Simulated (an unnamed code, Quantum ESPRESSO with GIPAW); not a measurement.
## BaLiF3: from the crystal structure to its NMR spectrum

Wanted: NMR shieldings for each site of BaLiF3.

**The experiment to be reproduced.** 19F isotropic shift -98.2 ppm, in “NMR parameters in alkali, alkaline earth and rare earth fluorides from first principle calculations” (2011; arXiv:1105.1645), quoting earlier work. Shifts are on the scales named with the reference lines below.

Program: Quantum ESPRESSO with GIPAW 8.0dev (patched build). Level of theory: DFT, PBE, plane-wave PAW (pslibrary 1.0.0 recipes), scalar-relativistic, GIPAW; a patched development version of the program. Results are calculated unless marked as measured.

This is a report of a sequence of runs, with most program output left out.

## (1) The starting structure

The structure is cubic, space group Pm-3m (No. 221). The conventional cell has a = 3.989 Å, b = 3.989 Å, c = 3.989 Å, α = 90.00°, β = 90.00°, γ = 90.00°. Nearest to Ba lie 12 F at 2.82 Å. F has 2 Li at 1.99 Å and 4 Ba at 2.82 Å nearest. Nearest to Li lie 6 F at 1.99 Å. Farther neighbours and most contacts between anions are not listed.

The cell is a computed entry of the Materials Project.

## (2) Self-consistent run

GIPAW is a response on top of the ground state, so the wavefunctions come first. Their errors pass straight into the induced current, hence the tight threshold. No empty states are asked for: the response is solved without them. The mesh has a spacing of 0.40 Å⁻¹ at most. The PAW files were made with ld1.x from the pslibrary 1.0.0 recipes, with GIPAW reconstruction switched on.

scf.in

```
&control
  calculation = 'scf'
  prefix = 'x'
  outdir = './tmp/'
  pseudo_dir = './'
/
&system
  ibrav = 0
  nat = 5
  ntyp = 3
  ecutwfc = 55
  ecutrho = 330
  nbnd = 17
/
&electrons
  conv_thr = 1.0d-10
  mixing_beta = 0.7
  electron_maxstep = 100
/
ATOMIC_SPECIES
  Ba 137.327 Ba.pbe-spn-kjpaw_psl.1.0.0-gipaw.UPF
  F 18.998 F.pbe-n-kjpaw_psl.1.0.0-gipaw.UPF
  Li 6.940 Li.pbe-sl-kjpaw_psl.1.0.0-gipaw.UPF
CELL_PARAMETERS angstrom
  3.98858164 0.00000000 0.00000000
  0.00000000 3.98858164 0.00000000
  0.00000000 0.00000000 3.98858164
ATOMIC_POSITIONS crystal
  Ba 0.00000000 0.00000000 0.00000000
  F 0.50000000 0.00000000 0.50000000
  F 0.50000000 0.50000000 0.00000000
  F 0.00000000 0.50000000 0.50000000
  Li 0.50000000 0.50000000 0.50000000
K_POINTS automatic
  4 4 4 1 1 1
```

Run with:

```console
$ mpirun -np 2 pw.x -nk 2 -in scf.in > scf.out
```

Wall time 9.6 s (2 MPI ranks of Arm Neoverse V2, shared host); peak memory 0.31 GiB; 19 s of CPU time.

It converged in 15 cycles to an estimated accuracy of 9e-12 Ry, on 4 irreducible k-points.

## (3) Magnetic response

The job finds the current that a weak uniform field induces (applied as a long wave, q_gipaw) and the field that this current makes at each nucleus. On atoms with p or d valence electrons much of the paramagnetic part arises close to the nucleus, where the PAW partial waves rebuild the true states. pawproj makes the reconstruction use the PAW data sets' own projectors.

nmr.in

```
&inputgipaw
  job = 'nmr'
  prefix = 'x'
  tmp_dir = './tmp/'
  restart_mode = 'from_scratch'
  verbosity = 'low'
  q_gipaw = 0.01
  spline_ps = .true.
  conv_threshold = 1.0d-14
  use_nmr_macroscopic_shape = .true.
  pawproj(1) = .true.
  pawproj(2) = .true.
  pawproj(3) = .true.
/
```

Run with:

```console
$ mpirun -np 2 gipaw.x -nk 2 -in nmr.in > nmr.out
```

Wall time 38 s (2 MPI ranks); peak memory 0.26 GiB; 76 s of CPU time.

The f-sum rule is met to 0.0094 of 32.4 (0.03 %). Converged shieldings require that this miss be small, but a small miss does not prove them. This build smooths some augmentation functions of the files as it reads them, which, it says, moves results; by how much was not measured here.

From the symmetric part of each tensor, with principal values σ11 ≤ σ22 ≤ σ33: σ_iso is their mean, the span is σ33 − σ11 and the skew 3(σ_iso − σ22)/span. (gipaw.x prints an anisotropy in another convention.)

```csv
site,atom no.,atoms in cell,σ_iso (ppm),span (ppm),skew
Ba,1,1,5250,0,-
F,2,3,230.3,129.1,-1.00
Li,5,1,79.01,0.00,-
```

The printed totals hold a macroscopic shape term of 10.0 ppm, which is taken off the shieldings here and below (some reference lines add a sphere's term back, as they say). It is the term of a spherical sample, from the valence susceptibility, a rough estimate, since the susceptibility converges slowly and lacks part of the PAW terms. Differences within the crystal don't depend on it, but shieldings of different compounds can't be compared to better than a few ppm without it.

Ba and Li sit on cubic site symmetry, where the tensor must be isotropic. An axis of order three or more runs through F, so two principal values coincide and the skew is ±1. In this run the largest span is that of F (site symmetry 4/mmm), with principal values 144.2, 273.3 and 273.3 ppm.

## (4) NMR parameters by site

A shielding is counted from the bare nucleus and a shift from a reference compound, with the opposite sign. A fitted line does better than one reference, as its slope takes up part of the functional's error. For ¹H and ⁷Li, with little paramagnetic shielding, slope and scatter come mostly from geometry, vibration and the shape term.

To turn shieldings into shifts, lines fitted to measured solids are used. 19F: δ = (115.5 − σ) / 1.179, zero at CFCl3, fitted to 7 measured values, from BaF2, CdF2, KF, LiF, MgF2, NaF and ZnF2, with a scatter of 6.5 ppm r.m.s. (CaF2 fall off this line, as semilocal functionals put their cations' empty d or f shells too low, and are left out), on σ without the shape term; 7Li: δ = (88.06 − σ), zero at aqueous Li+, fitted to 5 measured values, from Li2O, Li2S, LiBr, LiCl and LiF, with a scatter of 1.1 ppm r.m.s., with σ taken with the shape term of a sphere (10.0 ppm here). Kinds of site that fitted badly were split off after the misses were seen, so the scatter is that of the points kept.

Covalently bonded atoms count as neighbours within 1.18 times the sum of their radii. Otherwise a cation's neighbours lie within 1.2 times its shortest bond (1.3 for large cations, each anion's radius taken off where they differ), and an anion's are the cations that count it.

```csv
site,atom no.,atoms in cell,surroundings,bonds (Å),δ_iso (ppm)
Ba,1,1,BaF12,2.820,-
F,2,3,bound to Li2Ba4,1.99 to 2.82,-97.3
Li,5,1,LiF6,1.994,-0.96
```

Simulated spectrum: 19F MAS at 30 kHz, 18.8 T (753.5 MHz), lines broadened by 2 ppm; rigid lattice, with dipolar and J couplings left out. Its lines over 1.5 % of the strongest:

```csv
δ (ppm),area
-17.7,0.09
-57.5,0.19
-97.3,1.00
-137.2,0.33
-177.0,0.02
```

Spinning sidebands lie 39.8 ppm apart.

## (5) Other settings and structures

Each row names what was changed: another cutoff tests the basis; another q tests the long-wave limit.

Changes of σ_iso (ppm) against the run above (PBE, cutoffs 55 and 330 Ry, mesh 4×4×4, 95 s). Times are CPU times of pw.x and gipaw.x together, on 2 MPI ranks of Arm Neoverse V2, shared host; on a shared host they are rough. A run is marked as doubtful where the f-sum miss passes 0.015 electrons, or that much for each three atoms in larger cells (with Tl, Pb, Hg, Bi or Sn a third of that, or a mesh spacing over 0.26 Å⁻¹), or where the susceptibility is unphysically large.

```csv
run,CPU time,f-sum miss,Ba,F,Li
cutoffs 35 and 330 Ry (marked),61 s,0.12,+3.4,+4.7,+0.16
q_gipaw 0.003,95 s,0.0094,-0.0,-0.0,-0.00
cutoffs 45 and 330 Ry (coarse on purpose),91 s,0.0071,+0.2,-0.4,+0.05
```

The largest move is +4.7 ppm, on F, from cutoffs 35 and 330 Ry.

## (6) Calculated and measured

```csv
quantity,site,measured,calculated,difference
19F isotropic shift (ppm),F,-98.2,-97.3,+0.9
```

## (7) Summary of results

```json
{"19F shift": "-97.3 ppm", "7Li shift": "-0.96 ppm", "137Ba shielding without shape term": "5250 ppm"}
```

**Reading.** 19F has one site (bound to Li2Ba4), with isotropic shift -97.3 ppm. 7Li has one site (LiF6), with isotropic shift -0.96 ppm. Verdict on the shifts: 19F good, missed by 0.86 ppm at most, within the scatter of its line. A finer mesh and a higher cutoff were not carried through on these files. Spin-orbit coupling is missing, which matters for Ba. The scalar-relativistic files are used with non-relativistic response operators, which weighs most on the heavy atoms' own shieldings. This build of gipaw.x prints that it is not audited and that its numbers are no references by themselves. It also reports spline_ps as false although the input sets it; why was not traced.

[Logs are printed without paths, hosts, clocks, repeated set-up lines and the standing remarks that a program may print on its own settings, such as how far it seeks lower states.]

[Hosts, paths, dates, database ids (printed as entryN), source tags and the programs' standing remarks are cut or masked in the printed files.]

[Where no reference line passes its bar on scatter, no shift is given, so a measured shift of this compound may stand uncompared.]
